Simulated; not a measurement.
# GaFe3: unfolded bands, part 2 of 2

How much of the parent's band structure survives the superstructure in GaFe3?

DFT, r2SCAN, plane-wave PAW, default files, scalar-relativistic.

So far: Set-up; Unfolding onto the small cell.

## 2. Unfolding onto the small cell (continued)

The DOS has structure finer than the step of the table below, so its rows give means over 1 eV, whole bins alone (the curve runs from -16.6 to 7.38 eV). Peaks (eV: height): total -15.1: 66.6, -2.1: 10.8; Fe 3d -3.6: 5.90, -3.2: 5.59, -2.1: 9.05, -1.5: 5.91; Ga 4p -5.5: 0.593, -4.8: 0.710, -4.2: 0.659, -2.1: 1.09; Fe 4s -5.5: 0.485, -4.8: 0.426, -2.1: 0.380, 7.2: 0.572; Ga 4s -7.4: 0.634, -5.4: 0.127, -1.9: 0.118, 2.1: 0.143.

* holds the states left over by the projection beside any projected weight of its own. The DOS by E, zero at the Fermi level; means over each step; values in states/eV/cell:

```csv
E (eV),total,Fe 3d,Ga 4p,Fe 4s,Ga 4s,Fe 4p*,Ga 3d
-16,0,0,0,0,0,0,0
-15,10.00,0.0274,0.00258,0.0200,7.8e-4,8.1e-4,9.95
-14,0,0,0,0,0,0,0
-13,0,0,0,0,0,0,0
-12,0,0,0,0,0,0,0
-11,0.0546,5.7e-4,0.00223,0.0332,0.0184,2.1e-4,0
-10,0.306,0.00624,0.0261,0.159,0.113,0.00221,2.6e-4
-9,0.601,0.0264,0.0666,0.224,0.275,0.00752,0.00122
-8,0.796,0.113,0.0847,0.151,0.433,0.0129,0.00130
-7,0.329,0.0875,0.0521,0.0436,0.141,0.00417,2.2e-4
-6,0.817,0.241,0.284,0.236,0.0444,0.0107,0.00148
-5,2.23,1.25,0.525,0.338,0.0805,0.0276,0.00499
-4,4.48,3.73,0.442,0.193,0.0569,0.0449,0.00841
-3,5.65,4.96,0.370,0.213,0.0230,0.0728,0.00796
-2,6.38,5.46,0.433,0.268,0.0577,0.151,0.00792
-1,3.92,3.33,0.179,0.137,0.0767,0.195,0.00421
0,2.22,1.73,0.296,0.0686,0.0246,0.103,0.00168
1,3.20,2.64,0.304,0.105,0.0407,0.109,0.00349
2,4.55,3.92,0.268,0.135,0.0846,0.137,0.00405
3,1.81,1.13,0.399,0.109,0.0652,0.104,8.1e-4
4,1.08,0.370,0.347,0.158,0.0730,0.127,7.1e-4
5,1.04,0.229,0.263,0.291,0.0927,0.166,8.2e-4
6,1.12,0.144,0.188,0.403,0.0811,0.298,8.2e-4
```

Sums over each group's atoms; a table of it gives point samples, which can step over narrow peaks. Table of DOS of the group by E, zero at the Fermi level; values in states/eV:

```csv
E (eV),Fe2: Fe 3d,Ga1: Ga 4p,Fe2: Fe 4s,Ga1: Ga 4s,Ga1: Ga 3d
-16,0,0,0,0,0
-15,0.0449,0.00623,0.0203,0.00179,18.7
-14,0,0,0,0,0
-13,0,0,0,0,0
-12,0,0,0,0,0
-11,4.5e-4,0.00105,0.0321,0.0165,0
-10,0.00590,0.0256,0.163,0.112,2.3e-4
-9,0.0246,0.0673,0.236,0.284,0.00135
-8,0.0932,0.0881,0.150,0.418,0.00128
-7,0.0336,0.0184,0.0139,0.0609,3.6e-5
-6,0.130,0.257,0.215,0.0364,0.00136
-5,0.986,0.568,0.332,0.0679,0.00444
-4,2.72,0.477,0.192,0.0582,0.00833
-3,4.49,0.385,0.273,0.0225,0.00782
-2,4.51,0.407,0.185,0.0880,0.00625
-1,3.00,0.182,0.113,0.0821,0.00334
0,1.45,0.302,0.0704,0.0218,0.00169
1,2.46,0.295,0.0996,0.0384,0.00314
2,5.25,0.266,0.194,0.127,0.00462
3,1.24,0.462,0.114,0.0639,7.5e-4
4,0.327,0.336,0.122,0.0644,5.9e-4
5,0.224,0.255,0.291,0.0931,8.2e-4
6,0.106,0.184,0.322,0.0876,6.3e-4
7,0.129,0.141,0.548,0.106,9.0e-4
```

Simulated valence spectra by photon energy, shown to 13 eV, since a deeper line would dwarf them at some energies; the 100 % can be that line's tail at the edge; this run's widths, added to any smearing of the DOS itself: Gaussian 0.35 eV, Lorentzian 0.2 eV plus 0.05 an eV of depth. Intensity against binding energy, zero at the Fermi level; values in % of the maximum within 13 eV:

```csv
binding energy (eV),21.2 eV,60 eV,250 eV,1486.7 eV,9251.7 eV
-1.0,2.02,2.01,2.17,2.43,1.92
-0.5,3.86,3.77,3.94,4.27,3.19
0.0,19.6,18.2,18.4,19.4,12.8
0.5,45.4,45.0,45.2,45.5,27.9
1.0,51.2,52.5,52.6,53.9,43.4
1.5,66.9,69.8,69.9,71.1,57.1
2.0,82.6,82.6,82.6,84.1,59.2
2.5,96.7,97.4,97.4,96.9,56.3
3.0,76.2,76.7,76.8,77.1,48.1
3.5,63.6,63.6,63.8,64.5,41.9
4.0,56.7,54.0,54.4,58.3,50.3
4.5,45.9,41.1,41.6,48.6,57.0
5.0,29.7,22.4,23.2,33.5,61.7
5.5,20.3,13.4,14.2,25.2,61.3
6.0,11.2,6.48,7.23,15.4,43.3
6.5,6.28,3.58,4.30,10.4,32.9
7.0,4.21,3.08,3.85,10.9,44.2
7.5,4.76,3.97,4.93,17.7,86.7
8.0,4.32,3.22,4.33,19.3,99.8
8.5,3.63,2.46,3.69,18.4,96.1
9.0,2.88,1.90,3.24,15.9,80.0
9.5,2.17,1.51,2.98,13.0,60.0
10.0,1.56,1.26,2.94,10.7,43.1
10.5,1.04,1.11,3.08,8.87,27.6
11.0,0.658,1.04,3.47,7.83,14.9
11.5,-,1.11,4.21,8.22,8.11
12.0,-,1.31,5.48,10.1,5.88
12.5,-,1.70,7.58,13.7,5.40
```

Maxima picked by a test of local sharpness, so broad peaks and shoulders can be missing; peaks within 0.45 eV of a curve's cut are left out. Valence peaks, by row:

```csv
photon energy (eV),binding energy (eV),height (% of the maximum within 13 eV),main shell,its share (%)
21.2,7.55,4.798,Fe 3d,58.95
21.2,2.3,100,Fe 3d,88.07
60,15.1,40.49,Ga 3d,98.95
60,2.35,100,Fe 3d,99.46
60,1.55,70.18,Fe 3d,99.26
250,15.1,202.6,Ga 3d,99.79
250,7.55,4.963,Fe 3d,63.6
250,2.35,100,Fe 3d,98.49
250,1.55,70.22,Fe 3d,98.23
1487,15.1,361.5,Ga 3d,99.79
1487,2.3,100,Fe 3d,86.37
1487,1.55,71.5,Fe 3d,84.82
9252,15.1,72.16,Ga 3d,96.59
9252,8.1,100,Ga 4s,81.1
9252,5.35,62.84,Fe 4s,53.68
9252,2.2,61.14,Fe 4s,48.21
9252,1.6,57.44,Fe 4s,45.75
```

Shapes are the site's partial DOS without matrix elements, which overweights lines from ligand s bands. The intensity by emission energy less the core level's binding energy, zero at the Fermi level; read off at these points; values in % of the unpolarised maximum:

```csv
emission energy less the core level's binding energy (eV),Ga K-beta valence,Ga L3-N1,Fe L-alpha
-16.50,1.84,1.22,0.218
-16.00,2.05,1.41,0.283
-15.50,2.29,1.65,0.393
-15.00,2.53,1.92,0.454
-14.50,2.79,2.22,0.394
-14.00,3.08,2.62,0.337
-13.50,3.46,3.18,0.328
-13.00,3.96,4.01,0.345
-12.50,4.62,5.27,0.377
-12.00,5.51,7.38,0.422
-11.50,6.75,11.2,0.482
-11.00,8.49,18.0,0.566
-10.50,10.8,28.5,0.687
-10.00,13.8,42.5,0.863
-9.50,17.3,59.6,1.12
-9.00,21.1,78.6,1.53
-8.50,24.9,94.4,2.15
-8.00,28.9,99.7,3.02
-7.50,34.1,86.8,3.73
-7.00,42.3,59.1,3.98
-6.50,54.5,37.3,5.19
-6.00,69.8,29.6,9.00
-5.50,84.6,28.8,16.2
-5.00,95.2,27.4,28.0
-4.50,99.7,24.7,45.1
-4.32,100.0,23.6,51.2
-4.00,99.3,21.3,60.4
-3.50,97.3,17.6,72.8
-3.00,95.9,14.9,87.2
-2.50,93.0,15.6,99.5
-2.42,92.1,16.1,100.0
-2.00,84.2,19.9,92.0
-1.50,71.5,23.1,76.3
-1.00,60.3,21.5,61.3
-0.50,50.6,15.7,45.9
0.00,39.6,9.01,25.0
0.50,28.1,4.76,9.02
1.00,19.4,2.89,3.97
```

Window up to 7.4 eV. Shell moments, by row:

```csv
element,shell,occupied states an atom,centre of occupied part (eV),rms width of occupied part (eV),centre up to the window's top (eV),rms width up to the window's top (eV)
Ga,4s,1.333,-7.07,2.579,-3.769,5.699
Ga,4p,2.617,-3.919,2.155,-0.7296,4.152
Ga,3d,9.985,-15.04,0.7359,-15.02,0.9618
Fe,4s,0.6791,-5.384,2.99,-0.5386,5.805
Fe,4p*,0.2009,-2.234,1.947,3.053,3.898
Fe,3d,6.801,-2.662,1.476,-1.217,2.581
```

Shapes are the site's partial DOS without matrix elements, which overweights lines from ligand s bands. Emission peaks, by row:

```csv
line,energy (eV),height (%)
Ga K-beta valence,-4.3,100
Ga L3-N1,-8.05,100
Ga L3-N1,-1.4,23.22
Fe L-alpha,-2.4,100
```

The broadened DOS, unweighted empty DOS by E, zero at the Fermi level; read off at these points:

```csv
E (eV),"broadened DOS, unweighted empty DOS (states/eV/cell)"
-0.93,1.6e-5
-0.62,0.00343
-0.42,0.0446
-0.12,0.496
-0.03,0.783
0.17,1.30
0.38,1.60
0.68,2.13
0.97,2.91
1.18,3.73
1.48,4.76
1.77,5.21
1.88,5.26
1.98,5.15
2.27,3.69
2.58,2.21
2.77,1.81
3.08,1.88
3.27,1.78
3.58,1.32
3.88,1.06
4.08,1.02
4.38,1.07
4.67,1.08
4.88,1.05
5.17,1.01
5.47,1.01
5.67,0.996
5.97,1.07
6.28,1.25
6.47,1.33
6.78,1.42
```

The spectra weight each projected shell by its atomic cross section (Dirac–Hartree–Slater) and angular factor, for linear light with the analyser at 10° from the polarisation. Broadening, on top of any smearing of the DOS itself: a Gaussian of 0.35 eV and a Lorentzian of 0.2 eV plus 0.05 times the binding energy (full widths), Fermi edge at 20 K. Curves are cut 10 eV under the photon energy, above any shell that the free atom's threshold puts out of reach, or at the lower edge of the window: 11.2 eV at 21.2 eV, 16.6 eV at 60 eV, 16.6 eV at 250 eV, 16.6 eV at 1486.7 eV and 16.6 eV at 9251.7 eV. A star in tables and legends marks shells that hold the states left over by the projection (1.5 % of the filled ones), a stand-in for orbitals that the files don't project on. Dipole terms alone, which is rough above 3 keV; no background, satellites or final-state effects.

How the area divides among the shells (%):

```csv
shell,21.2 eV,60 eV,250 eV,1486.7 eV,9251.7 eV
Ga 4s,0.2,0.5,0.4,4.6,42.6
Ga 4p,14.3,0.1,0.3,2.8,5.7
Ga 3d,0.0,16.0,49.0,58.9,15.3
Fe 4s,1.7,0.6,0.4,3.9,30.4
Fe 3d,83.1,82.9,49.8,29.6,5.7
```

Cross sections used, in Mb an electron:

```csv
shell,21.2 eV,60 eV,250 eV,1486.7 eV,9251.7 eV
Ga 4s,0.0091,0.060,0.011,5.8e-4,1.2e-5
Ga 4p,0.35,0.013,0.0048,2.1e-4,1.3e-6
Ga 3d,-,0.76,0.25,0.0015,1.2e-6
Fe 4s,0.051,0.045,0.0070,3.2e-4,5.5e-6
Fe 3d,0.89,1.3,0.11,3.9e-4,2.3e-7
```

States with weight above 0.08 nearest the zero at Γ of the zone, within the window kept, -9.0 to 2.8 eV (levels that the program groups as degenerate share a row):

```csv
E (eV),"weight, total",spin
-4.51,0.36,up
-4.25,0.46,up
-2.68,1.77,up
-2.21,0.35,down
-2.12,1.13,up
-1.92,0.75,down
1.26,1.50,down
2.68,1.13,down
```

States with weight above 0.08 nearest the zero at X of the zone, within the window kept, -9.0 to 2.8 eV (levels that the program groups as degenerate share a row):

```csv
E (eV),"weight, total",spin
-2.21,0.55,down
-2.12,0.29,up
-1.92,0.75,down
-1.52,0.33,up
-0.91,1.00,up
-0.05,0.99,down
0.33,0.99,up
1.26,0.50,down
2.28,1.00,down
2.29,0.33,down
```

States with weight above 0.08 nearest the zero at U of the zone, within the window kept, -9.0 to 2.8 eV (levels that the program groups as degenerate share a row):

```csv
E (eV),"weight, total",spin
-2.00,0.42,up
-1.98,0.34,up
-1.64,0.63,down
-1.26,0.47,up
-1.08,0.53,down
0.78,0.11,down
1.47,0.17,down
1.50,0.37,down
1.84,0.32,down
1.89,0.48,down
```

States with weight above 0.08 nearest the zero at K of the zone, within the window kept, -9.0 to 2.8 eV (levels that the program groups as degenerate share a row):

```csv
E (eV),"weight, total",spin
-2.00,0.42,up
-1.98,0.34,up
-1.64,0.63,down
-1.26,0.47,up
-1.08,0.53,down
0.78,0.11,down
1.47,0.17,down
1.50,0.37,down
1.84,0.32,down
1.89,0.48,down
```

At this lattice the functional leaves a pressure of -7.3 GPa, which narrows the bands against the functional's own equilibrium. At the Fermi level the DOS is 1.96 states/eV a cell, and on the broadened curves Fe 3d holds 75 % of the total there.

## 3. Outcome

```
least gap of the main run, on its meshes and path                                                       : under 0.05 eV or none
weight of the stored levels near the edges (6 eV each way at most) held by levels of under half a state : 53 %, in 20.1 levels a point
strongest listed peak within 13 eV of the zero, at 1486.7 eV                                            : 2.3 eV binding, mostly Fe 3d
strongest listed peak within 13 eV of the zero, at 21.2 eV                                              : 2.3 eV binding, mostly Fe 3d
Fe 3d centre of the filled part                                                                         : -2.66 eV (6.8 states an atom)
```

In words: In GaFe3, 21 % of the unfolded weight of the stored levels near the edges (6 eV each way at most) lies in levels of weight 0.8 or more, which follow one band of the small cell, and 53 % in levels under 0.5; close or degenerate levels can share a band's weight without a visible splitting, and the cell has no clear gap on its mesh. At 21.2 eV the valence spectrum has its highest listed peak within 10.8 eV at 2.3 eV (Fe 3d). At 1486.7 eV the valence spectrum has its highest listed peaks within 13 eV at 1.6 eV (Fe 3d) and 2.3 eV (Fe 3d), and the deeper Ga 3d line at 15.1 eV is higher still (without the spin–orbit splitting that a measurement shows). The shell named is the one with most of the intensity, cross sections included, not always the one with most states there. In the main run, from 1486.7 eV towards hard X-rays the Ga 4s share grows by 38 points, as its cross section falls more slowly with photon energy than those of the shells it gains on. The state is magnetic, reached from one typed start; no other magnetic start was tried. Semilocal functionals put filled localised shells such as Ga 3d too near the top of the filled states. r²SCAN tends to overstate moments in itinerant metals. The small cell is a construct: the lattice that results if the sites told apart by the superstructure are taken as alike. No such crystal need exist. Point labels of the unfolded spectra are those of the small cell's ideal zone; band tables of other cells use their own zones, and a strained cell shifts the points a little. In an ordered cell, fractional weights come from the new period, which folds the small cell's bands onto each other and mixes them.

The run (SCF, states at listed k-points, bands and DOS, r2SCAN, spin-polarised, GaFe3, 4 atoms, k-mesh 10×10×10, cutoff 500 eV, dense mesh 14×14×14) took 18 s on 4 threads of Intel Xeon Platinum 8488C (Sapphire Rapids), shared host.

[Logs are printed without paths, hosts, clocks, repeated set-up lines and the standing remarks that a program may print on its own settings, such as how far it seeks lower states.]

[Hosts, paths, dates, database ids (printed as entryN), source tags and the programs' standing remarks are cut or masked in the printed files.]

[Maps of the electrostatic potential energy from the program leave out the sawtooth potential of an applied field or a dipole correction, so their vacuum need not be flat; work functions include it.]
